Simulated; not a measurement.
# The substitutional impurity Sb_Al in AlN (P6_3mc) at charge −1, part 2 of 2

One charge state (−1) of a substitutional impurity in AlN (P6_3mc), run in a cell of 72 host atoms with 1 Al taken out and 1 Sb put in.

Plane-wave PAW DFT, r2SCAN; relaxation and single points of a defect supercell at fixed charge in a uniform background.

So far: Starting point; Relaxing the atoms, r2SCAN.

### 3. Levels and charges at this geometry

Level of this step: plane-wave PAW DFT, r2SCAN; single point of a charged defect supercell on the structure relaxed with r2SCAN; PAW set soft_1.

Defect states can disperse in a cell of this size, so the energy is taken again at a 2×2×2 shifted mesh, on the relaxed structure. This run also reports how far each state near the gap is spread, and the spin density at the nuclei.

The sampling is now a 2×2×2 shifted mesh.

The input, qm1_M1.point/input.yaml:

```yaml
crystal:
  checkpoint: "../qm1_M1.relax.run"
  host: checkpoint
total_charge: -1
basis:
  ecutwfc: 500
  xc_grid: 2
hamiltonian:
  xc: r2scan
  pseudopotentials: { kind: paw, paw: { folder: soft_1 } }
kpoints:
  mp_grid: { grid: [2, 2, 2], shift: [0.5, 0.5, 0.5] }
magnetization:
  spin_polarized: true
  initial_magnetization: 1
  spin_locking: { lock_magnetization: hard }
scf:
  occupations: { method: fermi_dirac, width: 0.01 }
  max_iter: 100
output:
  forces: true
  eigenvalues: true
  charged_corrections:
    epsilon: [4.49, 4.49, 4.72]
    static_epsilon: [8.15, 8.15, 9.65]
    defect_position: [0.444444, 0.555556, 0.499602]
  eigenstates: { localisation: true }
  populations: true
  efg: {}
  band_densities: [{ bands: [v1, v1] }, { bands: [c1, c1] }]
  write_density: true
  write_potential: true
  volumetric_format: npy
checkpoint:
  read: "../qm1_M1.relax.run"
  write: "../qm1_M1.point.run"
  compress: false
  write_wavefunctions: false
  write_every: 100000
```

Started as:

```console
$ dft run input.yaml --threads 4 --pin off --max-ram 7536MiB --backend cpu --events-out ev --progress --plain --runs-dir out
```

Numbers of over 12 decimals in the logs are rounded to 6 here.

Log:

```text
[...]
crystal.checkpoint: the structure is that of <dir>, a `relax` run, at its step 13: its result, under r2scan at a charge of -1 e; 72 atoms read, 0 with a starting moment; crystal.structure_sha256 for this input is
Sb: output.efg is read without spin–orbit coupling, which moves field gradients at and beside such atoms by some per cent and up to a factor of two; PAW files take it under magnetization.noncollinear and magnetization.spin_orbit
[...]
Crystal: 72 atoms, lattice volume = 748.907 Å³
Basis set: ecut = 500 eV, 18913 PW (Γ), exchange–correlation on 144×144×150 points (8 copies of the dense FFT grid, shifted against one another)
Bands: 223, of which v1, the nominal top of the filled ones, is band 151 counted from 1 (150 counted from 0)
Symmetry: 1 space group operations
[...]
k-points: 4 of 8 (time reversal used)
[...]
Stability of the state it starts from, as read at its close in the collinear treatment: not read, because the mixer in use, unlike msr1, does not test its closes by its own steps (another_mixer); its run was given moments
Starting moments: Σ|m| = 1 μB on 72 of 72 sites; this step starts from the density that it was given
[...]
SCF iter  11: F=-39365.561089 eV  HF=-39365.561089 eV  |F-HF|=2.91e-10  |Δ(HF+E_count)|=   1.31e-9  Δρ=3.26e-7 (↑3.26e-7 ↓2.99e-7)  dr2=2.03e-9  dr2_τ=1.71e-11  dr2_m=6.42e-11  M=1.000 μB ∫|m|=1.149 μB  ethr=2.77e-12  ⟨swp⟩=6.5  Hψ=7795  notcnv=0
SCF 1 converged in 11 iterations: F = -39365.561089 eV  dr2 = 2.03e-9
[...]
this state was not tested for a lower state beside it, because the mixer in use, unlike msr1, does not test its closes by its own steps (another_mixer; see scf.mixing.algorithm and scf.lower_state_search)
SCF converged after 11 iterations
Magnetization: 1.0000 μB (151.0000 up, 150.0000 down)
Absolute magnetization: 1.1542 μB (∫|ρ↑−ρ↓|, with the PAW one-centre terms)
[...]
Per-site moments (μB) at R_I (Å): [(5.93792391654584e-5, 0.770745), (-0.000868512, 0.766984), (0.000474756, 0.776874), [... 69 left out ...]
Free energy (F): -39365.561089 eV
[...]
Internal energy: -39365.561089 eV  (E = F + TS)
E sigma→0 (E₀):  -39365.561089 eV
Fermi energy:    11.188732 (↑ 11.243627, ↓ 10.533593) eV
[...]
--- Forces (eV/Å), atoms counted from 1 ---
  atom   1  Al     0.01782938    -0.01200105    -0.03117917
  atom   2  Al    -0.11926485    -0.00326121    -0.09109908
  [... 7 atoms left out ...]
  atom  10  Al     0.00279517     0.00085597    -0.02353891
  atom  11  N      0.00342963    -0.10416098     0.00273476
  [... 22 atoms left out ...]
  atom  34  Sb     0.02400550     0.20681503    -0.03212123
  atom  35  N     -0.00078687    -0.06967579     0.00623298
  [... 4 atoms left out ...]
  atom  40  N     -0.04446069     0.01611585     0.05094636
  [... 1 atom left out ...]
  atom  42  Al    -0.02550112    -0.00933669    -0.01575714
  atom  43  N      0.04555049    -0.06831597     0.06852829
  [... 14 atoms left out ...]
  atom  58  Al    -0.03737293     0.02820328    -0.00415407
  [... 7 atoms left out ...]
  atom  66  Al    -0.01455954     0.03256236    -0.05030557
  [... 6 atoms left out ...]
  max |Σ_I F_I| component: 1.88e-2 eV/Å
--- PAW observables at the nuclei: V_zz in 10²¹ V/m², potentials from the cell's mean, atoms counted from 1 ---
  [... 2 lines on atoms farther from the defect left out ...]
  atom   2  Al V_zz =    -1.218620   η = 0.7137   by run symmetry: allowed
            electrostatic potential = -1231.257746 V   contact ρ = 10108.255256 e/Å³   contact ρ_s (e/Å³): all electrons -0.060921, valence -0.058468
  [... 14 lines on atoms farther from the defect left out ...]
  atom  10  Al V_zz =    -1.183992   η = 0.9588   by run symmetry: allowed
[...]
atom  11  N  V_zz =    +1.482474   η = 0.4792   by run symmetry: allowed
[...]
atom  34  Sb V_zz =   -29.945334   η = 0.4473   by run symmetry: allowed
[...]
atom  35  N  V_zz =    +2.597535   η = 0.3117   by run symmetry: allowed
[...]
atom  40  N  V_zz =    -2.536375   η = 0.2941   by run symmetry: allowed
[...]
atom  42  Al V_zz =    +0.784411   η = 0.5642   by run symmetry: allowed
[...]
atom  43  N  V_zz =    +2.734207   η = 0.2579   by run symmetry: allowed
[...]
atom  58  Al V_zz =    -0.786891   η = 0.6153   by run symmetry: allowed
[...]
atom  66  Al V_zz =    -0.670630   η = 0.6738   by run symmetry: allowed
[...]
F Makov-Payne    = n/a  (the rows are of the electrons' constant alone; dft place-levels tells what screens the charge)
[...]
--- Band table (eV; the first three rows and the last of 8) ---
[...]
[... further k-points left out ...]
--- Löwdin populations: 72 sites ---
  site symbol       q [e]    m [muB]
     0     Al      1.8671     0.0003
     1     Al      1.8931    -0.0031
  [... 7 atoms left out ...]
     9     Al      1.8899    -0.0041
    10      N      6.0664     0.2006
  [... 22 atoms left out ...]
    33     Sb     13.9428     0.3883
    34      N      6.0312     0.0367
  [... 4 atoms left out ...]
    39      N      6.1104     0.0093
  [... 1 atom left out ...]
    41     Al      1.8898     0.0063
    42      N      6.0300     0.0428
  [... 14 atoms left out ...]
    57     Al      1.9275     0.0453
  [... 7 atoms left out ...]
    65     Al      1.9260     0.0438
  [... 6 atoms left out ...]
  spilling = 0.008544 (of n_electrons = 301.000000)
--- Band densities, each state counted as filled ---
  window                                       electrons  max residual (eV)  cut levels
  bands: [v1, v1]                    1.000000 + 1.000000             4.6e-4           0
  bands: [c1, c1]                    1.000000 + 1.000000             4.7e-4           0
```

The job ended after 2.1 min (4 threads of Intel Xeon Platinum 8488C (Sapphire Rapids), shared host; peak memory 4.7 GiB).

Under r2SCAN at a 2×2×2 shifted mesh the largest force component on this structure is 0.21 eV/Å, so it isn't at rest in these settings.

From eigenstates.tsv, first k-point; energies on the run's zero. The participation number counts the atoms that a state is spread over, of 72; bands count from 0.

| spin | band | energy (eV) | occupation | participation | largest share on | share |
| --- | --- | --- | --- | --- | --- | --- |
| down | 144 | 6.862 | 1.00 | 36.9 | N11 | 0.07 |
| down | 145 | 6.923 | 1.00 | 21.1 | N36 | 0.14 |
| down | 146 | 6.990 | 1.00 | 24.8 | N40 | 0.11 |
| down | 147 | 7.035 | 1.00 | 16.1 | N39 | 0.15 |
| down | 148 | 7.130 | 1.00 | 24.2 | N36 | 0.10 |
| down | 149 | 9.367 | 1.00 | 6.8 | N40 | 0.27 |
| down | 150 | 11.704 | 0.00 | 8.5 | Sb34 | 0.29 |
| down | 151 | 12.045 | 0.00 | 9.8 | Sb34 | 0.27 |
| down | 152 | 12.974 | 0.00 | 11.8 | Sb34 | 0.24 |
| down | 153 | 13.253 | 0.00 | 62.8 | Al29 | 0.03 |
| down | 154 | 13.356 | 0.00 | 61.3 | Sb34 | 0.03 |
| up | 145 | 6.895 | 1.00 | 18.8 | N36 | 0.16 |
| up | 146 | 6.951 | 1.00 | 25.9 | N47 | 0.12 |
| up | 147 | 7.013 | 1.00 | 13.9 | N39 | 0.17 |
| up | 148 | 7.110 | 1.00 | 23.0 | N36 | 0.12 |
| up | 149 | 9.122 | 1.00 | 6.9 | N40 | 0.28 |
| up | 150 | 10.655 | 1.00 | 7.4 | Sb34 | 0.31 |
| up | 151 | 11.871 | 0.00 | 9.3 | Sb34 | 0.28 |
| up | 152 | 12.859 | 0.00 | 9.6 | Sb34 | 0.27 |
| up | 153 | 13.211 | 0.00 | 60.9 | Al29 | 0.03 |
| up | 154 | 13.324 | 0.00 | 61.3 | Al53 | 0.03 |
| up | 155 | 13.416 | 0.00 | 63.2 | Al22 | 0.03 |

Under r2SCAN at the first k-point of a 2×2×2 shifted mesh, the highest filled state is spin up, spread over 7 of 72 atoms, and the lowest empty one, 1.05 eV above it, is spin down, spread over 8 of 72 atoms.

Valence electrons by atom (Löwdin), nearest atoms first, with the excess over far atoms of the same element, which can also hold differences between inequivalent host sites (the log counts sites from 0):

| atom | distance from the centre (Å) | electrons | excess |
| --- | --- | --- | --- |
| Sb34 | 0.24 | 13.943 | - |
| N43 | 2.09 | 6.030 | -0.050 |
| N35 | 2.13 | 6.031 | -0.049 |
| N11 | 2.14 | 6.066 | -0.014 |
| N40 | 2.73 | 6.110 | 0.030 |
| Al66 | 3.06 | 1.926 | 0.056 |
| Al58 | 3.08 | 1.927 | 0.057 |
| Al2 | 3.10 | 1.893 | 0.023 |

The largest moments in the atoms' spheres: N11 0.15, Sb34 0.07, N43 0.03, N35 0.03, N72 0.02, N64 0.02 μB.

Isotropic hyperfine couplings from the contact spin densities (Fermi contact term with core polarisation, no dipolar part), the largest:

| atom | isotope | distance from the centre (Å) | contact spin density (e/Å³) | A (MHz) |
| --- | --- | --- | --- | --- |
| Sb34 | 121Sb | 0.24 | -2.65 | -423.0 |
| N11 | 14N | 2.14 | 1.28 | 61.4 |
| Al53 | 27Al | 5.34 | 0.123 | 21.3 |
| Al61 | 27Al | 5.34 | 0.111 | 19.1 |
| N43 | 14N | 2.09 | 0.251 | 12.0 |
| N64 | 14N | 3.66 | 0.224 | 10.7 |
| N72 | 14N | 3.66 | 0.223 | 10.7 |
| Al2 | 27Al | 3.10 | -0.0609 | -10.5 |
| Al10 | 27Al | 3.12 | -0.0512 | -8.8 |
| N67 | 14N | 3.64 | 0.166 | 8.0 |

Spin density in the ac plane at fractional y = 0.556, through the centre, with atoms of Al and N and Sb within 0.45 Å of it.

Ten even steps from '0' (-0.009 e/Å³) to '9' (0.068 e/Å³), each cell a mean:
```
11111111111111111111111111
11111111111111111111111111
11111111110011111111111111
11111111111011111111111111
11111111112122111111111111
11111111113111111111112111
11111111111001111113122111
11111111111111221115511111
11111112343001343112311111
11111112465101576311111111
11111112586343598521111111
11111000266664476321111111
11111010024311232111111111
11111011002211110011111111
11111011101111111111111111
11111111111111111111111111
11111111111111111111111111
11111111111111111111111111
11121111111011111111111111
11111111111111111111111111
11111111111111111111111111
11111111111111111111111111
11111111111111111111111111
11111111111111111111111111
```
Columns run along a (9.3 Å), rows up along c (10.0 Å). Atoms in or near the plane, at fractional coordinates: Al at (0.11, 0.50), N at (0.11, 0.19), Al at (0.11, 0.00), N at (0.11, 0.69), Sb at (0.46, 0.52), N at (0.44, 0.18), Al at (0.44, 0.98), N at (0.45, 0.77), Al at (0.78, 0.50), N at (0.78, 0.19), Al at (0.78, 0.00), N at (0.78, 0.69).

Electrostatic potential energy in the ac plane at fractional y = 0.556, through the centre, with atoms of Al and N and Sb within 0.45 Å of it. With pseudopotentials it is smooth inside the atoms' cores, unlike the true potential.

Ten even steps from '_' (-33 eV) to '@' (11 eV), each cell a mean:
```
##**%%%%**##@@@@%%**##@@@@**##@@@@%%**##@@%%**%%@@@@
%%##******%%@@@@@@##**####**%%@@@@@@%%******##@@@@@@
@@@@%%%%@@@@@@@@@@@@%%####%%@@@@@@@@@@%%%%%%@@@@@@@@
@@@@@@@@@@@@@@@@@@@@%%**##@@@@@@@@@@@@@@@@@@@@@@@@@@
%%@@@@@@@@@@%%##%%%%==__..++%%%%##%%@@@@@@@@@@%%%%%%
%%%%####%%%%######%%::____==%%##**##%%##**##%%%%**##
%%**..__--%%%%##%%@@##====%%@@%%##%%##::__..##%%####
@@++____::%%@@@@@@@@@@@@@@@@@@@@@@@@##..__..##@@%%%%
@@%%==--**@@@@@@@@@@@@%%%%%%@@@@@@@@@@**--++@@@@@@@@
@@%%####%%@@@@@@@@%%++--::==##@@@@@@%%######%%@@@@@@
%%****##**##@@@@@@**::______--%%@@%%****##**##%%@@@@
##**@@@@##**@@@@@@++..______::##@@##**@@@@%%**%%@@@@
##**%%@@####@@@@@@##::____..==%%@@%%**%%@@##**%%@@@@
%%##******%%@@@@@@@@**==--++##@@@@@@##******%%@@@@@@
@@@@%%%%@@@@@@@@@@@@@@%%%%%%@@@@@@@@@@%%%%%%@@@@@@@@
@@@@@@@@@@@@@@@@@@@@@@@@@@@@@@@@@@@@@@@@@@@@@@@@@@@@
@@@@@@@@@@@@%%%%%%@@@@@@@@@@@@%%%%@@@@@@@@@@@@%%##%%
%%%%####%%%%######@@@@%%%%@@%%####%%@@%%**##%%##**##
%%++..__==%%######%%++..::**%%####%%##::__::##%%####
@@==____--%%%%%%%%%%::____==%%%%%%%%##..____**@@%%@@
@@##==--##@@@@@@@@@@++::--##@@@@@@@@@@++--++%%@@@@@@
@@%%####%%@@@@@@@@@@@@%%%%@@@@@@@@@@%%##**##%%@@@@@@
%%**####**##@@@@@@%%******##@@@@@@@@##**##****%%@@@@
####@@@@##**@@@@@@##**%%%%**##@@@@%%**%%@@@@**##@@@@
```
Columns run along a (9.3 Å; values clipped at the 3rd and 97th percentile), rows up along c (10.0 Å). Atoms in or near the plane, at fractional coordinates: Al at (0.11, 0.50), N at (0.11, 0.19), Al at (0.11, 0.00), N at (0.11, 0.69), Sb at (0.46, 0.52), N at (0.44, 0.18), Al at (0.44, 0.98), N at (0.45, 0.77), Al at (0.78, 0.50), N at (0.78, 0.19), Al at (0.78, 0.00), N at (0.78, 0.69).

Valence density in the ac plane at fractional y = 0.556, through the centre, with atoms of Al and N and Sb within 0.45 Å of it. It is the smooth field of the valence electrons, not physical close to the nuclei.

Ten steps, logarithmic in the rise over the least value, from '0' (0 e/Å³) to '9' (13 e/Å³), each cell a mean:
```
21001222220001223220002233
21001222211011222221012233
11001111112222111110001222
10000011124543211100000111
11121111235665311112221100
23444211246765311234543211
35666321134554211246664211
35676421112332111246764211
24565310012222111135653100
12333100123554311123332100
11111100136897421111111111
11000111236998522110001222
21001222225786422210002233
21001222222343222221012233
11001122111111122211001222
10000111100000011100000111
11221110011111100111211101
23443211123433211124443211
35665321235664311246664211
35676321246765311246764211
24564210135664210135653201
12332100013432100123332100
11111111111221111111111111
10000122110001122210001222
```
Columns run along a (9.3 Å), rows up along c (10.0 Å). Atoms in or near the plane, at fractional coordinates: Al at (0.11, 0.50), N at (0.11, 0.19), Al at (0.11, 0.00), N at (0.11, 0.69), Sb at (0.46, 0.52), N at (0.44, 0.18), Al at (0.44, 0.98), N at (0.45, 0.77), Al at (0.78, 0.50), N at (0.78, 0.19), Al at (0.78, 0.00), N at (0.78, 0.69).

From the caveats of place-levels on the r2SCAN run of this state at a 2×2×2 shifted mesh, each cut to its opening words:

- charge −1 (1 μB): it parts from the run at its places by a charge that spreads by about 1.7 Å along one vector (1.4 Å or more is wide), by its potential at epsilon [4.49, 4.49, [...]
- charge −1 (1 μB): its displacements don't fall off away from the defect: farther atoms stand 0.034 Å off the host's places
- charge −1 (1 μB): flagged: stability check not made

### 4. Results

* charge: −1
* total moment: 1.00 μB, locked in the input
* energy gained in the first finished relaxation of this state as set up: 7.81 eV, from the randomly displaced start
* largest displacement from the ideal sites: 0.83 Å
* neighbours of Sb34: N 2.10, N 2.13, N 2.35, N 2.56, Al 2.93, Al 2.96, Al 3.00 Å
* correction by place-levels, image charge and alignment (r2SCAN): -0.11 eV
* move of Sb34 off its site: 0.24 Å
* highest filled state at the first k-point: spin up, spread over 7 of 72 atoms
* lowest empty state at the first k-point: 1.05 eV above it, spin down, spread over 8 of 72 atoms

**Reading.** At charge −1 the cell relaxes by 7.81 eV from its start (a figure that depends in part on that start) in its first finished relaxation; after the last one (r2SCAN) atoms stand up to 0.83 Å from the ideal sites; at the first k-point the highest filled state is spread over 7 of 72 atoms and the lowest empty one lies 1.05 eV above it. place-levels (r2SCAN) holds charge −1 at 1 μB, and puts (0/−1) at 4.26 eV above the valence top, with a gap of 4.88 eV. The energy fell by 7.806 eV from the randomly displaced start; against the sites as typed, N40 ends farthest off, by 0.83 Å, once the mean shift is taken out. Against a neutral run at the same places, place-levels reads the difference in charge as wide (1.73 Å where it is widest against the cell, wide from 1.40 Å); the carrier so read can be that of either run. What this leaves open: r2SCAN makes the gap too small and tends to spread out bound carriers; spin–orbit coupling, which can matter with heavy atoms, is left out; force components of up to 0.21 eV/Å remain in a run at the final settings.

[Logs are printed without paths, hosts, clocks, repeated set-up lines and the standing remarks that a program may print on its own settings, such as how far it seeks lower states.]

[Hosts, paths, dates, database ids (printed as entryN), source tags and the programs' standing remarks are cut or masked in the printed files.]

[A defect's name tells the site on which it was built; relaxed atoms can leave that site.]

[For some hosts the program warned that the k-mesh of the response run may be too coarse for force constants and the static dielectric constant; such warnings are not shown here.]
